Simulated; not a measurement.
# V_O in Al2O3 (R-3c), charge 0

How does the lattice of Al2O3 (R-3c) respond to V_O at charge 0, and which states lie at the filling edge? The model is a cell of 80 host atoms with 1 O taken out.

Method: plane-wave PAW DFT, PBEsol and r2SCAN; relaxation and single points of a defect supercell.

Report form: the programs' logs are mostly left out.

### 1. The structure

The cell holds 79 atoms: 32 Al and 47 O. Its edges and angles: a = 10.280 Å, b = 10.280 Å, c = 10.280 Å, α = 55.3°, β = 55.3°, γ = 55.3°. It derives from Al2O3 (space group R-3c). Nearest the centre at fractional (0.625, 0.278, 0.472): Al41 at 1.86 Å, Al2 at 1.86 Å, Al53 at 1.97 Å, Al52 at 1.97 Å, O16 at 2.53 Å, O79 at 2.53 Å, O57 at 2.62 Å, O18 at 2.62 Å.

Structure file:

Known beforehand: the electronic dielectric constant, (3.30, 3.30, 3.26), and the static one, (9.72, 9.72, 11.81), computed on the host (DFPT, PBEsol).

The cell's shortest repeat is 9.5 Å.

### 2. Geometry, PBEsol

Each atom starts 0.05 Å or so off its site in a random direction: a symmetric start keeps its symmetry, and would miss off-centre moves and Jahn–Teller distortions. Forces are taken at one point at (¼, ¼, ¼).

The input, q0.relax/input.yaml:

```yaml
crystal:
  lattice:
    - [2.38693371, 1.37809682, 4.33826903]
    - [-2.38693371, 1.37809682, 4.33826903]
    - [0.0, -2.75619364, 4.33826903]
  atoms:
    - { symbol: Al, position: [0.64792089, 0.64792089, 0.64792089] }
    - { symbol: Al, position: [0.85207911, 0.85207911, 0.85207911] }
    - { symbol: Al, position: [0.14792089, 0.14792089, 0.14792089] }
    - { symbol: Al, position: [0.35207911, 0.35207911, 0.35207911] }
    - { symbol: O, position: [0.44414023, 0.05585977, 0.75] }
    - { symbol: O, position: [0.94414023, 0.25, 0.55585977] }
    - { symbol: O, position: [0.05585977, 0.75, 0.44414023] }
    - { symbol: O, position: [0.75, 0.44414023, 0.05585977] }
    - { symbol: O, position: [0.25, 0.55585977, 0.94414023] }
    - { symbol: O, position: [0.55585977, 0.94414023, 0.25] }
  supercell: [2, 2, 2]
  defects: [{ vacancy: 48 }]
basis:
  ecutwfc: 420
  xc_grid: 2
hamiltonian:
  xc: pbesol
kpoints:
  mp_grid: { grid: [1, 1, 1], shift: [0.25, 0.25, 0.25] }
scf:
  occupations: { method: fixed }
  max_iter: 80
output:
  forces: true
  charged_corrections: { epsilon: [3.3, 3.3, 3.26], static_epsilon: [9.72, 9.72, 11.81] }
relax:
  f_tol: 0.02
  max_steps: 80
  random_displacement: { amplitude: 0.05, seed: 6126 }
checkpoint:
  write: "../q0.relax.run"
  compress: false
  write_wavefunctions: true
  write_every: 100000
```

On the command line:

```bash
> dft run input.yaml --threads 8 --pin off --max-ram 22609MiB --backend cpu --events-out ev --progress --plain --runs-dir out
```

Run time: 28 s. Hardware: 8 threads of Arm Neoverse V2, shared host; peak memory 1.4 GiB.

Relaxation path:

| step | energy less that of the first step (eV) | largest force component (eV/Å) |
| --- | --- | --- |
| 1 | 0.0000 | 1.8540 |
| 2 | -1.2140 | 1.1508 |
| 3 | -1.8826 | 0.1412 |
| 4 | -1.8903 | 0.0304 |
| 5 | -1.8907 | 0.0158 |

The atoms that moved most (Å, from the sites as typed, ahead of the random displacement, the mean shift of all atoms taken out):

| atom | dx | dy | dz | length |
| --- | --- | --- | --- | --- |
| Al2 | 0.083 | 0.005 | 0.053 | 0.099 |
| Al41 | -0.046 | -0.069 | -0.053 | 0.099 |
| Al33 | 0.018 | 0.016 | -0.002 | 0.024 |
| Al4 | -0.023 | -0.007 | 0.002 | 0.024 |
| O79 | -0.016 | 0.010 | -0.002 | 0.019 |
| O16 | -0.001 | 0.018 | 0.002 | 0.019 |
| Al53 | 0.006 | -0.013 | 0.010 | 0.017 |
| Al52 | 0.008 | -0.011 | -0.010 | 0.017 |

The largest force component ends at 0.0158 eV/Å, within the tolerance of 0.02 eV/Å. The energy fell by 1.89 eV, counted from the randomly displaced start.

Neighbours of the ideal centre at the end:

| atom | distance (Å) |
| --- | --- |
| Al41 | 1.764 |
| Al2 | 1.770 |
| Al53 | 1.982 |
| Al52 | 1.991 |
| O79 | 2.505 |
| O16 | 2.506 |
| O57 | 2.613 |
| O18 | 2.624 |

### 3. Levels and charges at this geometry

Defect states can disperse in a cell of this size, so the energy is taken again at a 2×2×2 shifted mesh, on the relaxed structure. This run also reports how far each state near the gap is spread.

The sampling is now a 2×2×2 shifted mesh.

The input, q0.point/input.yaml:

```yaml
crystal:
  checkpoint: "../q0.relax.run"
  host: checkpoint
basis:
  ecutwfc: 420
  xc_grid: 2
hamiltonian:
  xc: pbesol
kpoints:
  mp_grid: { grid: [2, 2, 2], shift: [0.5, 0.5, 0.5] }
scf:
  occupations: { method: fermi_dirac, width: 0.01 }
  max_iter: 80
output:
  forces: true
  eigenvalues: true
  charged_corrections:
    epsilon: [3.3, 3.3, 3.26]
    static_epsilon: [9.72, 9.72, 11.81]
    defect_position: [0.625, 0.278073, 0.471927]
  eigenstates: { localisation: true }
  populations: true
  band_densities: [{ bands: [v1, v1] }, { bands: [c1, c1] }]
  write_density: true
  write_potential: true
  volumetric_format: npy
checkpoint:
  read: "../q0.relax.run"
  write: "../q0.point.run"
  compress: false
  write_wavefunctions: false
  write_every: 100000
```

Elapsed: 36 s, on 8 threads; peak memory 3.6 GiB.

Under PBEsol at a 2×2×2 shifted mesh the largest force component on this structure is 0.04 eV/Å.

From eigenstates.tsv, first k-point; energies on the run's zero. The participation number counts the atoms that a state is spread over, of 79; bands count from 0.

| spin | band | energy (eV) | occupation | participation | largest share on | share |
| --- | --- | --- | --- | --- | --- | --- |
| both | 183 | 7.172 | 2.00 | 43.1 | O27 | 0.04 |
| both | 184 | 7.174 | 2.00 | 40.9 | O46 | 0.05 |
| both | 185 | 7.200 | 2.00 | 38.7 | O25 | 0.06 |
| both | 186 | 7.342 | 2.00 | 44.7 | O9 | 0.04 |
| both | 187 | 7.371 | 2.00 | 46.1 | O25 | 0.04 |
| both | 188 | 9.783 | 2.00 | 9.5 | Al2 | 0.20 |
| both | 189 | 13.886 | 0.00 | 73.4 | Al2 | 0.03 |
| both | 190 | 14.561 | 0.00 | 13.0 | Al41 | 0.17 |
| both | 191 | 14.690 | 0.00 | 11.9 | Al2 | 0.13 |
| both | 192 | 15.008 | 0.00 | 22.6 | Al2 | 0.11 |
| both | 193 | 15.582 | 0.00 | 60.8 | Al52 | 0.05 |

Under PBEsol at the first k-point of a 2×2×2 shifted mesh, the highest filled state is spread over 9 of 79 atoms, and the lowest empty one, 4.10 eV above it, is spread over 73 of 79 atoms.

Löwdin populations of the atoms near the centre, and their excess over far atoms of the same element, which can also hold differences between inequivalent host sites (the log counts sites from 0):

| atom | distance from the centre (Å) | electrons | excess |
| --- | --- | --- | --- |
| Al41 | 1.76 | 1.982 | 0.245 |
| Al2 | 1.77 | 1.982 | 0.246 |
| Al53 | 1.98 | 1.856 | 0.120 |
| Al52 | 1.99 | 1.856 | 0.120 |
| O79 | 2.51 | 6.777 | -0.001 |
| O16 | 2.51 | 6.777 | -0.001 |
| O57 | 2.61 | 6.778 | -0.001 |
| O18 | 2.62 | 6.778 | -0.001 |

Smooth density of the highest filled band in the ac plane at fractional y = 0.278, through the centre, with atoms of Al and O within 0.45 Å of it.

Ten steps, logarithmic in the rise over the least value, from '_' (0.00 Å⁻³) to '@' (0.19 Å⁻³), each cell a mean:
```
______....__________....__________..::..__________________
________..________________________..::..__________________
__________________________________________________________
__________________________________________________________
__________________________________________________________
______________________________....________________________
________________________________....______________________
__________________________..::::::....____________________
________________________::--==++++++==::__________________
__________......__..::..--++**########**==..____..::..____
____________::::::::++==--**##%%%%@@%%%%**--..==::----::..
__..::::--....::--::++##==++##@@@@@@@@@@%%**--==**------::
....--====--....::::::++==::**%%@@@@@@@@@@%%**::++++::::::
..__..::..::..__....__..::..==##%%@@@@@@@@@@%%++..--::__..
______________________________==**##%%@@@@@@%%++::....____
________________________________::++**##%%%%##++::..______
______________________________::::..--++******++::....____
______________________________..::::....--====--::....____
__________________________________....____......__________
______________________________....________________________
__________________________________________________________
__________________________________________________________
__________________________________________________________
____....__________________________::::..__________________
```
Columns run along a (10.3 Å), rows up along c (10.3 Å). Atoms in or near the plane, at fractional coordinates: Al at (0.32, 0.32), O at (0.37, 0.03), O at (0.12, 0.47), Al at (0.32, 0.82), O at (0.38, 0.53), O at (0.12, 0.97), Al at (0.81, 0.33), O at (0.87, 0.03), Al at (0.82, 0.82), O at (0.87, 0.53), O at (0.62, 0.97).

Smooth density of the lowest empty band in the ac plane at fractional y = 0.278, through the centre, with atoms of Al and O within 0.45 Å of it.

Values in Å⁻³, 13 rows by 16 columns, each cell a mean:
```
0.001 0.007 0.015 0.001 0.001 0.001 0.001 0.001 0.001 0.005 0.011 0.001 0.001 0.001 0.002 0.001
0.001 0.001 0.001 0.001 0.002 0.001 0.001 0.001 0.001 0.001 0.001 0.001 0.001 0.001 0.001 0.001
0.000 0.000 0.001 0.002 0.003 0.002 0.001 0.001 0.001 0.001 0.001 0.001 0.002 0.002 0.002 0.001
0.001 0.001 0.001 0.002 0.002 0.003 0.003 0.002 0.002 0.001 0.001 0.002 0.002 0.002 0.002 0.001
0.001 0.002 0.003 0.003 0.001 0.002 0.008 0.012 0.010 0.009 0.007 0.003 0.001 0.002 0.002 0.002
0.001 0.002 0.003 0.005 0.002 0.009 0.009 0.035 0.032 0.015 0.023 0.017 0.002 0.004 0.004 0.004
0.002 0.014 0.016 0.003 0.004 0.012 0.017 0.023 0.052 0.018 0.014 0.041 0.018 0.014 0.008 0.005
0.003 0.003 0.007 0.002 0.003 0.003 0.001 0.003 0.022 0.019 0.010 0.048 0.049 0.011 0.002 0.001
0.001 0.001 0.001 0.001 0.002 0.002 0.001 0.001 0.002 0.004 0.007 0.028 0.040 0.012 0.005 0.001
0.000 0.000 0.001 0.002 0.003 0.002 0.001 0.001 0.001 0.000 0.002 0.007 0.017 0.013 0.005 0.002
0.001 0.001 0.001 0.002 0.002 0.002 0.001 0.001 0.002 0.002 0.001 0.002 0.003 0.004 0.002 0.001
0.001 0.001 0.002 0.002 0.001 0.001 0.001 0.001 0.001 0.001 0.002 0.002 0.001 0.001 0.001 0.001
0.000 0.005 0.003 0.001 0.000 0.003 0.002 0.001 0.001 0.005 0.002 0.001 0.000 0.004 0.002 0.001
```
Columns run along a (10.3 Å), rows up along c (10.3 Å). Atoms in or near the plane, at fractional coordinates: Al at (0.32, 0.32), O at (0.37, 0.03), O at (0.12, 0.47), Al at (0.32, 0.82), O at (0.38, 0.53), O at (0.12, 0.97), Al at (0.81, 0.33), O at (0.87, 0.03), Al at (0.82, 0.82), O at (0.87, 0.53), O at (0.62, 0.97).

Electrostatic potential energy in the ac plane at fractional y = 0.278, through the centre, with atoms of Al and O within 0.45 Å of it. With pseudopotentials it is smooth inside the atoms' cores, unlike the true potential.

Values in eV, 13 rows by 16 columns, each cell a mean:
```
  7 -11 -25  -2   2  -2  -4   7   7 -12 -25  -2   3  -2  -4   7
 11  12   6   5  -5  -5   0  10  11  11   6   5  -5  -5   0  10
  9  11  13  12   4  -4  -7   5   9  11  13  12   4  -4  -7   5
  7   3   7  12  13   9   5   7   7   3   7  12  13   9   4   7
 10   2  -3   5  12  13  12  12  10   2  -3   5  12  13  12  12
 10   2   3   5   7  -1   8  10  12  11   5   5   7  -2   8  10
  6 -22 -19   5   7 -12 -11   6   8  13  13   9   6 -13 -11   7
  9   4 -13  -2  -4  -3   4   9   9  12  13   6  -5  -3   5  10
 11  12  13  11  -2  -4  -5   7  11  12  13  10  -3  -3  -4   9
  8   7  12  13  10   1  -3   5   7   7  12  13   9   0  -2   7
  9   0   1   9  13  13  11  10   9   1   1   9  13  13  11  11
 11   6  -2   3  10  11  12  12  11   6  -2   3  10  11  12  12
  7 -14  -4   7   6 -17  -3   8   7 -14  -4   7   6 -16  -3   8
```
Columns run along a (10.3 Å; values clipped at the 3rd and 97th percentile), rows up along c (10.3 Å). Atoms in or near the plane, at fractional coordinates: Al at (0.32, 0.32), O at (0.37, 0.03), O at (0.12, 0.47), Al at (0.32, 0.82), O at (0.38, 0.53), O at (0.12, 0.97), Al at (0.81, 0.33), O at (0.87, 0.03), Al at (0.82, 0.82), O at (0.87, 0.53), O at (0.62, 0.97).

### 4. Levels and charges at this geometry, r2SCAN

r2SCAN on the same structure is run to see how far the result rests on the functional, though not on the errors that semilocal functionals share; the sampling changes too, to one point at (¼, ¼, ¼), so differences hold both changes. This run also reports how far each state near the gap is spread.

The sampling is now one point at (¼, ¼, ¼).

q0.r2scan/input.yaml, as its differences from q0.point/input.yaml of step 3:

```diff
@@ -4,8 +4,8 @@
 basis:
-  ecutwfc: 420
+  ecutwfc: 500
   xc_grid: 2
 hamiltonian:
-  xc: pbesol
+  xc: r2scan
 kpoints:
-  mp_grid: { grid: [2, 2, 2], shift: [0.5, 0.5, 0.5] }
+  mp_grid: { grid: [1, 1, 1], shift: [0.25, 0.25, 0.25] }
 scf:
@@ -27,4 +27,3 @@
 checkpoint:
-  read: "../q0.relax.run"
-  write: "../q0.point.run"
+  write: "../q0.r2scan.run"
   compress: false
```

Elapsed: 17 s, on 8 threads; peak memory 1.8 GiB.

Under r2SCAN at one point at (¼, ¼, ¼) the largest force component on this structure is 0.09 eV/Å.

Under r2SCAN at one point at (¼, ¼, ¼), the highest filled state is spread over 9 of 79 atoms, and the lowest empty one, 4.87 eV above it, is spread over 66 of 79 atoms.

Smooth density of the highest filled band in the ac plane at fractional y = 0.278, through the centre, with atoms of Al and O within 0.45 Å of it.

Ten steps, logarithmic in the rise over the least value, from '0' (0.00 Å⁻³) to '9' (0.20 Å⁻³), each cell a mean:
```
00001000000000000121000000000
00000000000000000121000000000
00000000000000000000000000000
00000000000000000000000000000
00000000000000000000000000000
00000000000000011000000000000
00000000000000001100000000000
00000000000001222100000000000
00000000000023455542000000000
00000111012035677776300011100
00000012225425788988631423321
01223112325644799999863463332
11344311222542689999986255222
00121210110121378999997413201
00000000000000036789998521100
00000000000000002467887521000
00000000000000022134666521000
00000000000000002211334320000
00000000000000000110011100000
00000000000000011000000000000
00000000000000000000000000000
00000000000000000000000000000
00000000000000000000000000000
00000000000000000120000000000
```
Columns run along a (10.3 Å), rows up along c (10.3 Å). Atoms in or near the plane, at fractional coordinates: Al at (0.32, 0.32), O at (0.37, 0.03), O at (0.12, 0.47), Al at (0.32, 0.82), O at (0.38, 0.53), O at (0.12, 0.97), Al at (0.81, 0.33), O at (0.87, 0.03), Al at (0.82, 0.82), O at (0.87, 0.53), O at (0.62, 0.97).

### 5. Outcome

| Quantity | Value |
| --- | --- |
| charge | 0 |
| total moment | none, the run has no spin polarisation |
| energy gained in the first finished relaxation of this state as set up | 1.89 eV, from the randomly displaced start |
| largest displacement from the ideal sites (PBEsol) | 0.10 Å |
| atoms nearest to the centre (PBEsol) | Al 1.76, Al 1.77, Al 1.98, Al 1.99, O 2.51, O 2.51 Å |
| highest filled state at the first k-point (PBEsol, 2×2×2 shifted mesh) | spread over 9 of 79 atoms |
| lowest empty state at the first k-point (PBEsol, 2×2×2 shifted mesh) | 4.10 eV above it, spread over 73 of 79 atoms |
| highest filled state at the first k-point (r2SCAN, one point at (¼, ¼, ¼)) | spread over 9 of 79 atoms |
| lowest empty state at the first k-point (r2SCAN, one point at (¼, ¼, ¼)) | 4.87 eV above it, spread over 66 of 79 atoms |

At charge 0 the cell relaxes by 1.89 eV from its start (a figure that depends in part on that start) in its first finished relaxation; after the last one (PBEsol) atoms stand up to 0.10 Å from the ideal sites; at the first k-point (PBEsol, 2×2×2 shifted mesh) the highest filled state is spread over 9 of 79 atoms and the lowest empty one lies 4.10 eV above it. place-levels (PBEsol) holds charge 0 at 0 μB, and puts (+1/0) at 2.80 eV and (0/−1) at 6.03 eV (with band filling) above the valence top, with a gap of 6.03 eV. The energy fell by 1.891 eV from the randomly displaced start; against the sites as typed, Al2 ends farthest off, by 0.10 Å, once the mean shift is taken out. What this leaves open (PBEsol results): PBEsol makes the gap too small and tends to spread out bound carriers.

[Logs are printed without paths, hosts, clocks, repeated set-up lines and the standing remarks that a program may print on its own settings, such as how far it seeks lower states.]

[Hosts, paths, dates, database ids (printed as entryN), source tags and the programs' standing remarks are cut or masked in the printed files.]

[A defect's name tells the site on which it was built; relaxed atoms can leave that site.]

[For some hosts the program warned that the k-mesh of the response run may be too coarse for force constants and the static dielectric constant; such warnings are not shown here.]
